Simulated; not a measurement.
## Charge state 0 of H_i (6-fold void) in MgH2 (Pbcn)

How does the lattice of MgH2 (Pbcn) respond to H_i (6-fold void) at charge 0, and which states lie at the filling edge? The model is a cell of 96 host atoms with 1 H put in.

Method: plane-wave PAW DFT, r2SCAN; relaxation and single points of a defect supercell.

Report form: the programs' logs are mostly left out.

## Step 1: Starting point

The cell holds 97 atoms: 32 Mg and 65 H. Cell: a = 8.956 Å, b = 10.803 Å, c = 9.804 Å, α = 90.0°, β = 90.0°, γ = 90.0°. It derives from MgH2 (space group Pbcn). Nearest the centre at fractional (0.000, 0.437, 0.375): H97 at 0.00 Å, H6 at 1.94 Å, H55 at 1.94 Å, H81 at 1.95 Å, H36 at 1.95 Å, H20 at 2.03 Å, H53 at 2.03 Å, Mg49 at 2.25 Å.

The host's dielectric constants go in as inputs: (4.21, 4.31, 4.31) for the electrons alone, (11.71, 11.32, 11.39) with the ions, computed on the host (DFPT, PBEsol).

The cell's shortest repeat is 9.0 Å.

Spin is on, and the cell's moment is fixed at 1 μB.

## Step 2: Relaxing the atoms, r2SCAN

Each atom starts 0.05 Å or so off its site in a random direction: a symmetric start keeps its symmetry, and would miss off-centre moves and Jahn–Teller distortions. Forces are taken at the zone centre alone. The electron count is odd, so at least one spin is unpaired; this run locks the moment at 1 μB.

q0_M1.relax/input.yaml

```yaml
crystal:
  lattice:
    - [4.47819636, 0.0, 0.0]
    - [0.0, 5.4013991, 0.0]
    - [0.0, 0.0, 4.90197394]
  atoms:
    - { symbol: Mg, position: [0.5, 0.83404754, 0.75] }
    - { symbol: Mg, position: [0.0, 0.66595246, 0.25] }
    - { symbol: Mg, position: [0.5, 0.16595246, 0.25] }
    - { symbol: Mg, position: [0.0, 0.33404754, 0.75] }
    - { symbol: H, position: [0.72799435, 0.89007645, 0.41977798] }
    - { symbol: H, position: [0.22799435, 0.60992355, 0.58022202] }
    - { symbol: H, position: [0.77200565, 0.60992355, 0.91977798] }
    - { symbol: H, position: [0.27200565, 0.89007645, 0.08022202] }
    - { symbol: H, position: [0.72799435, 0.10992355, 0.91977798] }
    - { symbol: H, position: [0.22799435, 0.39007645, 0.08022202] }
    - { symbol: H, position: [0.77200565, 0.39007645, 0.41977798] }
    - { symbol: H, position: [0.27200565, 0.10992355, 0.58022202] }
  supercell: [2, 2, 2]
  defects: [{ interstitial: { symbol: H, position: [0.0, 0.43716, 0.375] } }]
basis:
  ecutwfc: 500
  xc_grid: 2
hamiltonian:
  xc: r2scan
kpoints:
  mp_grid: { grid: [1, 1, 1] }
magnetization:
  spin_polarized: true
  initial_magnetization: 1
  spin_locking: { lock_magnetization: hard }
scf:
  occupations: { method: fixed }
  max_iter: 60
output:
  forces: true
  charged_corrections:
    epsilon: [4.21, 4.31, 4.31]
    static_epsilon: [11.71, 11.32, 11.39]
relax:
  f_tol: 0.02
  max_steps: 80
  random_displacement: { amplitude: 0.05, seed: 5551 }
checkpoint:
  write: "../q0_M1.relax.run"
  compress: false
  write_wavefunctions: true
  write_every: 100000
```

Command:

```sh
$ dft run input.yaml --threads 4 --pin off --max-ram 6594MiB --backend cpu --events-out ev --progress --plain --runs-dir out
```

Elapsed: 4.8 min, on 4 threads of Arm Neoverse V2, shared host; peak memory 2.4 GiB; 19 min of CPU time.

Step by step:

```tsv
step	energy less that of the first step (eV)	largest force component (eV/Å)
1	0.0000	0.6251
2	-0.3214	0.3534
3	-0.6211	0.1025
4	-0.6572	0.0804
5	-0.6644	0.0996
6	-0.6707	0.0742
7	-0.6831	0.1041
8	-0.6989	0.0843
9	-0.7190	0.1246
10	-0.7246	0.2292
11	-0.7390	0.0697
12	-0.7434	0.0470
13	-0.7454	0.0141
```

The atoms that moved most (Å, from the sites as typed, ahead of the random displacement, the mean shift of all atoms taken out):

```tsv
atom	dx	dy	dz	length
H97	0.408	0.759	-0.287	0.908
Mg28	-0.143	0.097	0.073	0.187
H81	-0.146	0.090	0.036	0.175
H36	-0.110	-0.087	-0.040	0.146
Mg27	0.085	0.005	-0.077	0.115
H20	0.071	-0.068	0.045	0.108
H33	-0.076	0.017	-0.062	0.100
H79	-0.029	0.068	0.045	0.087
```

The largest force component ends at 0.0141 eV/Å, within the tolerance of 0.02 eV/Å. The energy fell by 0.75 eV, counted from the randomly displaced start.

Neighbours of H97 at the end:

```tsv
atom	distance (Å)
H36	1.008
Mg28	1.936
Mg1	2.170
H81	2.199
H53	2.264
H20	2.265
H6	2.361
H83	2.790
Mg49	2.806
H55	2.817
H46	2.826
```

## Step 3: Levels and charges at this geometry

This run also reports how far each state near the gap is spread, and the spin density at the nuclei.

q0_M1.point/input.yaml

```yaml
crystal:
  checkpoint: "../q0_M1.relax.run"
  host: checkpoint
basis:
  ecutwfc: 500
  xc_grid: 2
hamiltonian:
  xc: r2scan
kpoints:
  mp_grid: { grid: [1, 1, 1] }
magnetization:
  spin_polarized: true
  initial_magnetization: 1
  spin_locking: { lock_magnetization: hard }
scf:
  occupations: { method: fixed }
  max_iter: 60
output:
  forces: true
  eigenvalues: true
  charged_corrections:
    epsilon: [4.21, 4.31, 4.31]
    static_epsilon: [11.71, 11.32, 11.39]
    defect_position: [0.0, 0.43716, 0.375]
  eigenstates: { localisation: true }
  populations: true
  efg: {}
checkpoint:
  read: "../q0_M1.relax.run"
  write: "../q0_M1.point.run"
  compress: false
  write_wavefunctions: false
  write_every: 100000
```

It took 32 s on 4 threads; peak memory 2.2 GiB.

States next to the filling edge at the first k-point, on the run's own zero (eigenstates.tsv). The participation number counts the atoms that a state is spread over, of 97; bands count from 0.

```tsv
spin	band	energy (eV)	occupation	participation	largest share on	share
down	186	1.520	1.00	27.1	H24	0.10
down	187	1.553	1.00	30.4	H19	0.07
down	188	1.574	1.00	34.5	H95	0.05
down	189	1.585	1.00	32.8	H8	0.06
down	190	1.696	1.00	66.5	H96	0.03
down	191	1.948	1.00	69.4	H8	0.02
down	192	5.918	0.00	15.6	H97	0.17
down	193	6.442	0.00	80.4	Mg14	0.02
down	194	6.513	0.00	88.1	H83	0.02
down	195	6.730	0.00	72.4	H24	0.03
down	196	6.867	0.00	84.4	H6	0.02
up	187	1.547	1.00	30.6	H19	0.07
up	188	1.567	1.00	35.5	H95	0.05
up	189	1.573	1.00	33.8	H8	0.06
up	190	1.686	1.00	65.7	H96	0.03
up	191	1.940	1.00	69.2	H29	0.02
up	192	4.522	1.00	7.1	H97	0.26
up	193	6.421	0.00	82.6	H9	0.02
up	194	6.495	0.00	86.1	H91	0.02
up	195	6.651	0.00	74.5	H24	0.03
up	196	6.823	0.00	77.0	H36	0.03
up	197	6.880	0.00	73.7	H45	0.02
```

Under r2SCAN at the zone centre alone, the highest filled state is spin up, spread over 7 of 97 atoms, and the lowest empty one, 1.40 eV above it, is spin down, spread over 16 of 97 atoms.

Löwdin populations of the atoms near the centre, and their excess over far atoms of the same element, which can also hold differences between inequivalent host sites (the log counts sites from 0):

```tsv
atom	distance from the centre (Å)	electrons	excess
H97	0.91	1.256	-0.452
H36	1.84	1.341	-0.367
H55	1.92	1.703	-0.005
H6	1.97	1.704	-0.005
H53	2.08	1.702	-0.006
H20	2.11	1.702	-0.006
H81	2.12	1.695	-0.013
Mg49	2.22	8.512	-0.007
```

The largest moments in the atoms' spheres: H97 0.09, H36 0.03, Mg27 0.02, H81 0.01, H5 0.01, H35 0.01 μB.

Isotropic hyperfine couplings from the contact spin densities (Fermi contact term with core polarisation, no dipolar part), the largest:

```tsv
atom	isotope	distance from the centre (Å)	contact spin density (e/Å³)	A (MHz)
H97	1H	0.91	0.808	535.4
H36	1H	1.84	0.238	157.9
Mg27	25Mg	3.78	1.29	-52.4
H81	1H	2.12	0.0278	18.4
H5	1H	3.66	0.0211	14.0
Mg50	25Mg	5.21	0.274	-11.1
H20	1H	2.11	0.0133	8.8
H35	1H	4.77	0.0131	8.7
Mg40	25Mg	5.48	0.206	-8.4
H8	1H	3.53	0.0116	7.7
```

## Step 4: A variation

A result that moves with a numerical setting isn't converged in it, so settings are changed against the first run's last step.

q0_M1.try1/input.yaml

```yaml
crystal:
  lattice:
    - [8.95639272, 0.0, 0.0]
    - [0.0, 10.80279819, 0.0]
    - [0.0, 0.0, 9.80394789]
  atoms:
    - { symbol: Mg, position: [0.25536141, 0.41083875, 0.37584695] }
    - { symbol: Mg, position: [0.00107064, 0.33251979, 0.12344884] }
[... 3 atom lines left out ...]
    - { symbol: H, position: [0.11686097, 0.30371228, 0.28853122] }
[... 7 atom lines left out ...]
    - { symbol: Mg, position: [0.00043566, 0.33293142, 0.62550048] }
[... 5 atom lines left out ...]
    - { symbol: H, position: [0.14404886, 0.43897434, 0.54464487] }
[... 7 atom lines left out ...]
    - { symbol: Mg, position: [-0.01583532, 0.67621461, 0.38244081] }
[... 7 atom lines left out ...]
    - { symbol: H, position: [0.12384133, 0.54714257, 0.28597635] }
[... 12 atom lines left out ...]
    - { symbol: Mg, position: [0.7525228, 0.4202575, 0.37640313] }
[... 3 atom lines left out ...]
    - { symbol: H, position: [0.86048725, 0.44240494, 0.20593633] }
[... 1 atom line left out ...]
    - { symbol: H, position: [0.88782213, 0.30714277, 0.45966665] }
[... 25 atom lines left out ...]
    - { symbol: H, position: [0.8478048, 0.563563, 0.46354673] }
[... 15 atom lines left out ...]
    - { symbol: H, position: [0.04560694, 0.50766437, 0.34571241] }
  host:
    repeats: [2, 2, 2]
    atoms:
      - { symbol: Mg, position: [0.5, 0.83404754, 0.75] }
      - { symbol: Mg, position: [0.0, 0.66595246, 0.25] }
      # ... 10 more atoms of the perfect host
basis:
  ecutwfc: "700 eV"
  xc_grid: 2
hamiltonian:
  xc: r2scan
kpoints:
  mp_grid: { grid: [1, 1, 1] }
magnetization:
  spin_polarized: true
  initial_magnetization: 1
  spin_locking: { lock_magnetization: hard }
scf:
  occupations: { method: fixed }
  max_iter: 60
output:
  forces: true
  eigenvalues: true
  charged_corrections:
    epsilon: [4.21, 4.31, 4.31]
    static_epsilon: [11.71, 11.32, 11.39]
    defect_position: [0.0, 0.43716, 0.375]
```

Wall time 57 s (4 threads); peak memory 3.6 GiB.

The change under test: basis.ecutwfc = "700 eV" (was 500). Keys that steer the run, such as step limits, occupations and the start, can differ too, as the input shows.

The energy moves by -0.078 eV against the sound run on this structure.

## Step 5: What came out

```json
{"charge": "0", "total moment": "1.00 μB, locked in the input", "energy gained in the first finished relaxation of this state as set up": "0.75 eV, from the start as set up", "largest displacement from the places given at the start": "0.91 Å", "neighbours of H97": "H 1.01, Mg 1.94, Mg 2.17, H 2.20, H 2.26, H 2.27 Å", "highest filled state at the first k-point": "spin up, spread over 7 of 97 atoms", "lowest empty state at the first k-point": "1.40 eV above it, spin down, spread over 16 of 97 atoms", "largest contact hyperfine coupling": "535 MHz (1H, H97)"}
```

At charge 0 the cell relaxes by 0.75 eV from its start (a figure that depends in part on that start) in its first finished relaxation; after the last one (r2SCAN) atoms stand up to 0.91 Å from the places given at the start; at the first k-point the highest filled state is spread over 7 of 97 atoms and the lowest empty one lies 1.40 eV above it. The energy fell by 0.745 eV from the randomly displaced start; against the sites as typed, H97 ends farthest off, by 0.91 Å, once the mean shift is taken out. H97 ends 0.91 Å from where it was put, so the defect's name tells the start alone. Limits: sampling at the zone centre alone can move energies of charged and open-shell states by tenths of an eV or more in cells of this size; the images are only 9.0 Å apart; r2SCAN makes the gap too small and tends to spread out bound carriers.

[Logs are printed without paths, hosts, clocks, repeated set-up lines and the standing remarks that a program may print on its own settings, such as how far it seeks lower states.]

[Hosts, paths, dates, database ids (printed as entryN), source tags and the programs' standing remarks are cut or masked in the printed files.]

[A defect's name tells the site on which it was built; relaxed atoms can leave that site.]

[For some hosts the program warned that the k-mesh of the response run may be too coarse for force constants and the static dielectric constant; such warnings are not shown here.]
